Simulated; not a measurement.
# Charge state 0 of V_F in MgF2 (P4_2/mnm)

How does the lattice of MgF2 (P4_2/mnm) respond to V_F at charge 0, and which states lie at the filling edge? The model is a cell of 96 host atoms with 1 F taken out.

Program: an electronic-structure code. Level of theory: plane-wave PAW DFT, PBEsol; relaxation and single points of a defect supercell. Results are calculated unless marked as measured.

## Step 1: The starting structure

The cell holds 95 atoms: 32 Mg and 63 F. Its edges and angles: a = 11.119 Å, b = 11.119 Å, c = 13.122 Å, α = 53.8°, β = 53.8°, γ = 72.3°. It derives from MgF2 (space group P4_2/mnm). Nearest the centre at fractional (0.500, 0.500, 0.652): Mg87 at 1.99 Å, Mg14 at 2.00 Å, Mg85 at 2.00 Å, F89 at 2.58 Å, F72 at 2.82 Å, F43 at 2.82 Å, F44 at 2.82 Å, F71 at 2.82 Å.

Screening for the image-charge correction: ε∞ = (2.03, 2.03, 2.06), ε0 = (5.73, 5.73, 4.84), from a response run on this crystal (DFPT, PBEsol) at that run's own cell.

The cell's shortest repeat is 11.1 Å.

The total moment is held at 1 μB.

## Step 2: Relaxing the atoms, PBEsol

Each atom starts 0.05 Å or so off its site in a random direction: a symmetric start keeps its symmetry, and would miss off-centre moves and Jahn–Teller distortions. Forces are taken at one point at (¼, ¼, ¼). The electron count is odd, so at least one spin is unpaired; this run locks the moment at 1 μB.

Input file q0_M1.relax/input.yaml:

```yaml
crystal:
  lattice:
    - [0.0, 9.27873723, 6.12728237]
    - [9.27873723, 0.0, 6.12728237]
    - [9.27873723, 9.27873723, 0.0]
  atoms:
    - { symbol: Mg, position: [0.125, 0.125, 0.125] }
    - { symbol: Mg, position: [0.375, 0.375, 0.375] }
[... 3 atom lines left out ...]
    - { symbol: F, position: [0.25, 0.25, 0.09826869] }
[... 1 atom line left out ...]
    - { symbol: F, position: [0.47326869, 0.27673131, 0.125] }
[... 5 atom lines left out ...]
    - { symbol: Mg, position: [0.375, 0.375, 0.875] }
[... 1 atom line left out ...]
    - { symbol: Mg, position: [0.25, 0.25, 0.75] }
[... 3 atom lines left out ...]
    - { symbol: F, position: [0.47326869, 0.27673131, 0.625] }
[... 1 atom line left out ...]
    - { symbol: F, position: [0.25, 0.25, 0.90173131] }
[... 1 atom line left out ...]
    - { symbol: F, position: [0.27673131, 0.47326869, 0.625] }
[... 1 atom line left out ...]
    - { symbol: Mg, position: [0.375, 0.875, 0.375] }
    - { symbol: Mg, position: [0.0, 0.5, 0.0] }
[... 1 atom line left out ...]
    - { symbol: F, position: [0.0, 0.5, 0.34826869] }
[... 4 atom lines left out ...]
    - { symbol: F, position: [0.25, 0.75, 0.40173131] }
[... 2 atom lines left out ...]
    - { symbol: Mg, position: [0.125, 0.625, 0.625] }
[... 1 atom line left out ...]
    - { symbol: Mg, position: [0.0, 0.5, 0.5] }
    - { symbol: Mg, position: [0.25, 0.75, 0.75] }
    - { symbol: F, position: [0.0, 0.5, 0.84826869] }
    - { symbol: F, position: [0.25, 0.75, 0.59826869] }
    - { symbol: F, position: [0.22326869, 0.52673131, 0.875] }
    - { symbol: F, position: [0.47326869, 0.77673131, 0.625] }
[... 1 atom line left out ...]
    - { symbol: F, position: [0.25, 0.75, 0.90173131] }
[... 3 atom lines left out ...]
    - { symbol: Mg, position: [0.875, 0.375, 0.375] }
    - { symbol: Mg, position: [0.5, 0.0, 0.0] }
[... 1 atom line left out ...]
    - { symbol: F, position: [0.5, 0.0, 0.34826869] }
[... 4 atom lines left out ...]
    - { symbol: F, position: [0.75, 0.25, 0.40173131] }
[... 2 atom lines left out ...]
    - { symbol: Mg, position: [0.625, 0.125, 0.625] }
[... 1 atom line left out ...]
    - { symbol: Mg, position: [0.5, 0.0, 0.5] }
    - { symbol: Mg, position: [0.75, 0.25, 0.75] }
    - { symbol: F, position: [0.5, 0.0, 0.84826869] }
    - { symbol: F, position: [0.75, 0.25, 0.59826869] }
[... 3 atom lines left out ...]
    - { symbol: F, position: [0.75, 0.25, 0.90173131] }
    - { symbol: F, position: [0.52673131, 0.22326869, 0.875] }
    - { symbol: F, position: [0.77673131, 0.47326869, 0.625] }
[... 1 atom line left out ...]
    - { symbol: Mg, position: [0.875, 0.875, 0.375] }
    - { symbol: Mg, position: [0.5, 0.5, 0.0] }
    - { symbol: Mg, position: [0.75, 0.75, 0.25] }
    - { symbol: F, position: [0.5, 0.5, 0.34826869] }
[... 1 atom line left out ...]
    - { symbol: F, position: [0.72326869, 0.52673131, 0.375] }
[... 2 atom lines left out ...]
    - { symbol: F, position: [0.75, 0.75, 0.40173131] }
    - { symbol: F, position: [0.52673131, 0.72326869, 0.375] }
[... 1 atom line left out ...]
    - { symbol: Mg, position: [0.625, 0.625, 0.625] }
[... 1 atom line left out ...]
    - { symbol: Mg, position: [0.5, 0.5, 0.5] }
[... 1 atom line left out ...]
    - { symbol: F, position: [0.5, 0.5, 0.84826869] }
    - { symbol: F, position: [0.75, 0.75, 0.59826869] }
    - { symbol: F, position: [0.72326869, 0.52673131, 0.875] }
[... 2 atom lines left out ...]
    - { symbol: F, position: [0.52673131, 0.72326869, 0.875] }
    - { symbol: F, position: [0.77673131, 0.97326869, 0.625] }
  host:
    repeats: [2, 2, 2]
    atoms:
      - { symbol: Mg, position: [0.25, 0.25, 0.25] }
      - { symbol: Mg, position: [0.75, 0.75, 0.75] }
      # ... 10 more atoms of the perfect host
basis:
  ecutwfc: 420
  xc_grid: 2
hamiltonian:
  xc: pbesol
  pseudopotentials: { kind: paw, paw: { folder: soft_1 }, xc_functional: pbe }
kpoints:
  mp_grid: { grid: [1, 1, 1], shift: [0.25, 0.25, 0.25] }
magnetization:
  spin_polarized: true
  initial_magnetization: 1
  spin_locking: { lock_magnetization: hard }
scf:
  occupations: { method: fixed }
  max_iter: 100
output:
  forces: true
  charged_corrections:
    epsilon: [2.03, 2.03, 2.06]
    static_epsilon: [5.73, 5.73, 4.84]
    defect_position: [0.5, 0.5, 0.651731]
relax:
  f_tol: 0.02
  max_steps: 80
  random_displacement: { amplitude: 0.05, seed: 3157 }
checkpoint:
  write: "../q0_M1.relax.run"
  compress: false
  write_wavefunctions: true
  write_every: 100000
```

On the command line:

```sh
dft run input.yaml --threads 4 --pin off --max-ram 15073MiB --backend cpu --events-out ev --progress --plain --runs-dir out
```

Numbers of over 12 decimals in the logs are rounded to 6 here.

The program printed:

```text
[... repeated set-up lines and file paths are left out, and long positions are rounded to six places ...]
Engine: dft, aarch64-unknown-linux-gnu
Pseudopotentials: kind: paw
Pseudopotential: Mg, paw, valence charge 10, recommended cutoff 420 eV (normal), soft_1/Mg.paw
Pseudopotential: F, paw, valence charge 7, recommended cutoff 420 eV (normal), soft_1/F.paw
Functional definition: PBEsol
  exchange = pbesol_x
  correlation = pbesol_c
Crystal: 95 atoms, lattice volume = 1055.056 Å³
Basis set: ecut = 420 eV, 20593 PW (Γ), exchange–correlation on 150×150×180 points (8 copies of the dense FFT grid, shifted against one another)
Bands: 476, of which v1, the nominal top of the filled ones, is band 381 counted from 1 (380 counted from 0)
Symmetry: 1 space group operations
k-points: 1
Non-local potential: Mg, projectors of the file, l = 0: 3, l = 1: 2, l = 2: 1
Non-local potential: F, projectors of the file, l = 0: 2, l = 1: 2, l = 2: 1
PAW form: soft (Blöchl's): semilocal exchange-correlation on the pseudo side does not see the compensation charge
PAW frozen core: Mg, regenerated for the run's functional, and the local potential with it (the file was generated under x = pbe(κ = 0.804, μ = 0.219515), c = pbe(β = 0.066725))
PAW frozen core: F, regenerated for the run's functional, and the local potential with it (the file was generated under x = pbe(κ = 0.804, μ = 0.219515), c = pbe(β = 0.066725))
PAW one-centre angular grid: Mg, 110 points (default); XC on 64 Gauss nodes
PAW one-centre angular grid: F, 110 points (default); XC on 64 Gauss nodes
Initial density: superposition of atomic densities (chi_scale 0.1, normalization cell, long waves kept (reshape's long-wave potential 0.37 eV rms))
Starting moments: Σ|m| = 1 μB on 95 of 95 sites
Initial wavefunctions: pseudopotential atomic-orbital guess
Functional: x = pbesol(κ = 0.804, μ = 0.123457), c = pbesol(β = 0.046)
SCF iter   1: F=—  HF=-111802.959525 eV  |F-HF|=—  |Δ(HF+E_count)|=         —  Δρ=5.89e-2 (↑5.81e-2 ↓5.89e-2)  dr2=9.75e1  dr2_m=8.66e-2  M=1.000 μB ∫|m|=1.044 μB  β_m=0.30  ethr=3.10e-3  ⟨swp⟩=4.0  Hψ=2828  notcnv=0  defer=184
preconditioner: auto → Resta (q_TF=auto, 2.584 Å⁻¹)  ε∞=3.0  [insulator: Δε(μ)=2.732 eV  Ē_g=18.230 eV  n_scr=312 (ndim 8)  ℏωp=25.7 eV  f_vac=0.005  ε∞_Penn≈3.0]
spin=Collinear: Resta preconditioning applied to the charge; magnetization (m = ρ↑ − ρ↓) channel mixes plain (no charge-response kernel on spin).
SCF iter   2: F=—  HF=-111780.429323 eV  |F-HF|=—  |Δ(HF+E_count)|=    2.25e1  Δρ=3.45e-2 (↑3.37e-2 ↓3.45e-2)  dr2=3.84e1  dr2_m=4.58e-2  M=1.000 μB ∫|m|=1.034 μB  β_m=0.50  ethr=3.10e-3  ⟨swp⟩=2.0  Hψ=1722  notcnv=0  defer=182
SCF iter   3: F=—  HF=-111769.987730 eV  |F-HF|=—  |Δ(HF+E_count)|=    1.04e1  Δρ=9.93e-3 (↑9.72e-3 ↓9.93e-3)  dr2=4.79e0  dr2_m=4.15e-3  M=1.000 μB ∫|m|=1.020 μB  β_m=0.63  ethr=3.10e-3  ⟨swp⟩=3.0  Hψ=2010  notcnv=0  defer=187
SCF iter   4: F=—  HF=-111768.901056 eV  |F-HF|=—  |Δ(HF+E_count)|=    1.09e0  Δρ=2.23e-3 (↑2.19e-3 ↓2.23e-3)  dr2=2.44e-1  dr2_m=1.79e-4  M=1.000 μB ∫|m|=1.017 μB  β_m=0.71  ethr=6.30e-4  ⟨swp⟩=2.5  Hψ=1403  notcnv=0  defer=185
SCF iter   5: F=—  HF=-111768.919635 eV  |F-HF|=—  |Δ(HF+E_count)|=   1.86e-2  Δρ=8.11e-4 (↑8.11e-4 ↓7.98e-4)  dr2=1.81e-2  dr2_m=5.72e-5  M=1.000 μB ∫|m|=1.015 μB  β_m=0.86  ethr=3.20e-5  ⟨swp⟩=3.5  Hψ=1541  notcnv=0  defer=187
SCF iter   6: F=—  HF=-111768.935386 eV  |F-HF|=—  |Δ(HF+E_count)|=   1.58e-2  Δρ=5.43e-4 (↑5.41e-4 ↓5.43e-4)  dr2=6.76e-3  dr2_m=7.56e-7  M=1.000 μB ∫|m|=1.015 μB  β_m=0.70  ethr=2.37e-6  ⟨swp⟩=2.5  Hψ=1281  notcnv=0  defer=187
SCF iter   7: F=—  HF=-111768.934826 eV  |F-HF|=—  |Δ(HF+E_count)|=   5.60e-4  Δρ=8.01e-5 (↑7.92e-5 ↓8.01e-5)  dr2=1.54e-4  dr2_m=6.74e-7  M=1.000 μB ∫|m|=1.014 μB  β_m=0.85  ethr=8.88e-7  ⟨swp⟩=2.0  Hψ=1461  notcnv=0  defer=187
SCF iter   8: F=—  HF=-111768.935141 eV  |F-HF|=—  |Δ(HF+E_count)|=   3.15e-4  Δρ=1.65e-5 (↑1.65e-5 ↓1.64e-5)  dr2=7.82e-6  dr2_m=4.95e-8  M=1.000 μB ∫|m|=1.014 μB  β_m=0.86  ethr=2.02e-8  ⟨swp⟩=2.0  Hψ=1533  notcnv=0  defer=187
SCF iter   9: F=-111768.935144 eV  HF=-111768.935146 eV  |F-HF|=1.97e-6  |Δ(HF+E_count)|=   5.37e-6  Δρ=1.20e-5 (↑1.20e-5 ↓1.18e-5)  dr2=3.26e-6  dr2_m=5.05e-9  M=1.000 μB ∫|m|=1.014 μB  ethr=1.03e-9  ⟨swp⟩=3.0  Hψ=2226  notcnv=0
SCF 1 converged in 9 iterations: F = -111768.935144 eV  dr2 = 3.26e-6
  greatest PAW one-centre occupation: 1.000 electrons in one spin orbital (limit 2), on the Mg atom at site 0 (counted from 0), in its partial waves of l = 0
relax step   1: F+E_penalty+E_count = -111768.93514420 eV  Δ(F+E_penalty+E_count) = +0.000e0 eV  max|allowed force component| = 8.079e-1 eV/Å  Δτ_max = 0.0000 Å  (9 SCF iters, dr2 threshold 1.00e-5 eV, accepted)
[... the SCF cycles and remarks between the steps are left out from here to the last step ...]
relax step   2: F+E_penalty+E_count = -111769.46519768 eV  Δ(F+E_penalty+E_count) = -5.301e-1 eV  max|allowed force component| = 5.638e-1 eV/Å  Δτ_max = 0.0437 Å  (5 SCF iters, dr2 threshold 4.08e-5 eV, accepted)
relax step   3: F+E_penalty+E_count = -111769.92465887 eV  Δ(F+E_penalty+E_count) = -4.595e-1 eV  max|allowed force component| = 2.525e-2 eV/Å  Δτ_max = 0.0494 Å  (6 SCF iters, dr2 threshold 1.99e-5 eV, accepted)
relax step   4: F+E_penalty+E_count = -111769.92466012 eV  Δ(F+E_penalty+E_count) = -1.248e-6 eV  max|allowed force component| = 2.542e-2 eV/Å  Δτ_max = 0.0000 Å  (4 SCF iters, accepted)
SCF iter   1: F=—  HF=-111769.925068 eV  |F-HF|=—  |Δ(HF+E_count)|=         —  Δρ=2.80e-4 (↑2.73e-4 ↓2.80e-4)  dr2=1.39e-3  dr2_m=3.76e-6  M=1.000 μB ∫|m|=1.015 μB  β_m=0.30  ethr=2.70e-6  ⟨swp⟩=5.0  Hψ=2004  notcnv=0  defer=187
SCF iter   2: F=—  HF=-111769.924926 eV  |F-HF|=—  |Δ(HF+E_count)|=   1.41e-4  Δρ=1.99e-4 (↑1.93e-4 ↓1.99e-4)  dr2=7.09e-4  dr2_m=1.74e-6  M=1.000 μB ∫|m|=1.015 μB  β_m=0.65  ethr=1.83e-7  ⟨swp⟩=2.0  Hψ=1368  notcnv=0  defer=185
SCF iter   3: F=—  HF=-111769.924819 eV  |F-HF|=—  |Δ(HF+E_count)|=   1.07e-4  Δρ=1.46e-5 (↑1.41e-5 ↓1.46e-5)  dr2=4.29e-6  dr2_m=4.22e-8  M=1.000 μB ∫|m|=1.015 μB  β_m=0.69  ethr=9.31e-8  ⟨swp⟩=2.0  Hψ=1537  notcnv=0  defer=178
SCF iter   4: F=—  HF=-111769.925414 eV  |F-HF|=—  |Δ(HF+E_count)|=   5.95e-4  Δρ=7.51e-6 (↑7.51e-6 ↓7.28e-6)  dr2=1.04e-6  dr2_m=9.43e-9  M=1.000 μB ∫|m|=1.015 μB  β_m=0.70  ethr=5.64e-10  ⟨swp⟩=2.0  Hψ=1503  notcnv=0  defer=178
SCF iter   5: F=-111769.925414 eV  HF=-111769.925414 eV  |F-HF|=5.09e-10  |Δ(HF+E_count)|=   1.95e-7  Δρ=1.59e-6 (↑1.59e-6 ↓1.59e-6)  dr2=7.12e-8  dr2_m=5.19e-10  M=1.000 μB ∫|m|=1.015 μB  ethr=1.31e-11  ⟨swp⟩=2.0  Hψ=3190  notcnv=0
SCF 5 converged in 5 iterations: F = -111769.925414 eV  dr2 = 7.12e-8
relax step   5: F+E_penalty+E_count = -111769.92541439 eV  Δ(F+E_penalty+E_count) = -7.543e-4 eV  max|allowed force component| = 7.178e-3 eV/Å  Δτ_max = 0.0059 Å  (5 SCF iters, accepted)
NSCF: frozen V_eff on 1 k-points
the band table was solved once a step of the walk had ended and its energy, with any forces and stress, was formed, with the checks that follow a solve (3858 applications of the Hamiltonian). They found nothing against the state; [...]
SCF converged after 5 iterations
Magnetization: 1.0000 μB (381.0000 up, 380.0000 down)
Absolute magnetization: 1.0118 μB (∫|ρ↑−ρ↓|, with the PAW one-centre terms)
Spin contamination: 0.0009 ħ² per cell (⟨S²⟩ above its minimum at these occupations)
Per-site moments (μB) at R_I (Å): [(0.000276395, 0.821757), (7.038910361072641e-5, 0.820418), (6.696356909689992e-5, 0.820993), [... 92 left out ...]
Free energy (F): -111769.925414 eV
Harris-Foulkes:  -111769.925414 eV  (|F-HF|=5.09e-10)
Internal energy: -111769.925414 eV  (E = F + TS)
E sigma→0 (E₀):  -111769.925414 eV
Fermi energy:    7.257338 (↑ 7.257338, ↓ 2.089633) eV
--- Per-component energies (eV) ---
  E_band       = -13210.399149
  E_kinetic    = 14798.272765
  E_local      = -88556.034452  (includes V_loc(G=0)·N_el)
  E_nonlocal   = 11763.245080
  E_hartree    = 31023.332425
  E_xc         = -5666.741037
  E_vxc        = -7319.525763  (∫ρ·V_xc dr)
  E_paw        = -21767.900582  (= ΣΔE_a)
  E_vpaw       = -5943.063098  (= ΣTr[D̂ρ^β])
  E_aug_tail   = 0.040245  (compensation charges beyond the density's cutoff)
  E_ewald      = -53368.697340
  E_core_change = 4.557482  (= ΣΔE_core)
  E_smearing   = -0.000000  (= −TS)
  E_closure    = -0.000000  (closes the sum)
  Σ components = -111769.925414   (vs F -111769.925414, Δ=0.00e0)
--- Forces (eV/Å), atoms counted from 1 ---
  atom   1  Mg     0.00002194     0.00005645    -0.00189912
  atom   2  Mg    -0.00016469    -0.00032694     0.00042214
  [... 11 atoms left out ...]
  atom  14  Mg     0.00549800     0.00492744    -0.00717806
  [... 5 atoms left out ...]
  atom  20  F      0.00369218     0.00134883     0.00177902
  [... 3 atoms left out ...]
  atom  24  F      0.00082064     0.00326249     0.00198296
  [... 18 atoms left out ...]
  atom  43  F     -0.00352796     0.00140901     0.00216803
  [... 27 atoms left out ...]
  atom  71  F      0.00200127    -0.00391077     0.00234055
  atom  72  F      0.00174390    -0.00420077    -0.00244283
  [... 6 atoms left out ...]
  atom  79  F      0.00348763     0.00149800    -0.00125949
  [... 5 atoms left out ...]
  atom  85  Mg     0.00549782     0.00523326     0.00687066
  [... 1 atom left out ...]
  atom  87  Mg    -0.00327761    -0.00355726    -0.00032494
  [... 1 atom left out ...]
  atom  89  F     -0.00557512    -0.00480795    -0.00005213
  [... 6 atoms left out ...]
  max |Σ_I F_I| component: 2.31e-5 eV/Å
--- Band table (eV) ---
  k-point 0 ↑: bands = ["-68.4759", "-68.4404", "-68.4379", "-68.3433", [... 468 left out ...] "17.6789", "17.6794", "17.7098", "17.7216"]
  k-point 0 ↓: bands = ["-68.4558", "-68.4198", "-68.4172", "-68.3424", [... 468 left out ...] "17.6906", "17.6992", "17.7327", "17.7412"]
--- Relaxed structure (5 steps of the walk, 5 accepted, 0 SCFs on fresh bases) ---
  F+E_penalty+E_count = -111769.92541439 eV   max|allowed force component| = 7.178e-3 eV/Å
  atoms:
    - { symbol: Mg, position: [0.124937, 0.124462, 0.125765] }
    - { symbol: Mg, position: [0.375603, 0.375126, 0.374649] }
    [... 11 atoms left out ...]
    - { symbol: Mg, position: [0.373876, 0.373394, 0.876572] }
    [... 5 atoms left out ...]
    - { symbol: F, position: [0.473908, 0.276814, 0.625154] }
    [... 3 atoms left out ...]
    - { symbol: F, position: [0.277266, 0.473446, 0.625194] }
    [... 18 atoms left out ...]
    - { symbol: F, position: [0.223430, 0.526262, 0.874961] }
    [... 27 atoms left out ...]
    - { symbol: F, position: [0.526740, 0.222950, 0.874966] }
    - { symbol: F, position: [0.777698, 0.473873, 0.623992] }
    [... 6 atoms left out ...]
    - { symbol: F, position: [0.723797, 0.526681, 0.375347] }
    [... 5 atoms left out ...]
    - { symbol: Mg, position: [0.627203, 0.626728, 0.623180] }
    [... 1 atom left out ...]
    - { symbol: Mg, position: [0.500527, 0.500071, 0.499574] }
    [... 1 atom left out ...]
    - { symbol: F, position: [0.500533, 0.500107, 0.846067] }
    [... 6 atoms left out ...]
```

It took 3.8 min on 4 threads of Arm Neoverse V2, shared host; peak memory 5.3 GiB.

The steps of the relaxation:

| step | energy less that of the first step (eV) | largest force component (eV/Å) |
| --- | --- | --- |
| 1 | 0.0000 | 0.8079 |
| 2 | -0.5301 | 0.5638 |
| 3 | -0.9895 | 0.0252 |
| 4 | -0.9895 | 0.0254 |
| 5 | -0.9903 | 0.0072 |

The atoms that moved most (Å, from the sites as typed, ahead of the random displacement, the mean shift of all atoms taken out):

| atom | dx | dy | dz | length |
| --- | --- | --- | --- | --- |
| F89 | -0.018 | -0.018 | 0.000 | 0.026 |
| Mg14 | 0.001 | 0.001 | -0.021 | 0.021 |
| Mg85 | 0.001 | 0.001 | 0.020 | 0.020 |
| F82 | 0.001 | 0.001 | 0.020 | 0.020 |
| F22 | 0.001 | 0.001 | -0.020 | 0.020 |
| F66 | -0.009 | 0.009 | 0.000 | 0.012 |
| F42 | 0.009 | -0.008 | 0.000 | 0.012 |
| F6 | 0.003 | 0.003 | -0.008 | 0.009 |

The largest force component ends at 0.0072 eV/Å, within the tolerance of 0.02 eV/Å. The energy fell by 0.99 eV, counted from the randomly displaced start.

Neighbours of the ideal centre at the end:

| atom | distance (Å) |
| --- | --- |
| Mg87 | 1.993 |
| Mg14 | 2.017 |
| Mg85 | 2.022 |
| F89 | 2.554 |
| F24 | 2.815 |
| F20 | 2.818 |
| F83 | 2.819 |
| F43 | 2.821 |
| F79 | 2.822 |
| F44 | 2.825 |
| F71 | 2.825 |
| F72 | 2.829 |

[end of part 1 of 2]

[Logs are printed without paths, hosts, clocks, repeated set-up lines and the standing remarks that a program may print on its own settings, such as how far it seeks lower states.]

[Hosts, paths, dates, database ids (printed as entryN), source tags and the programs' standing remarks are cut or masked in the printed files.]

[A defect's name tells the site on which it was built; relaxed atoms can leave that site.]

[For some hosts the program warned that the k-mesh of the response run may be too coarse for force constants and the static dielectric constant; such warnings are not shown here.]
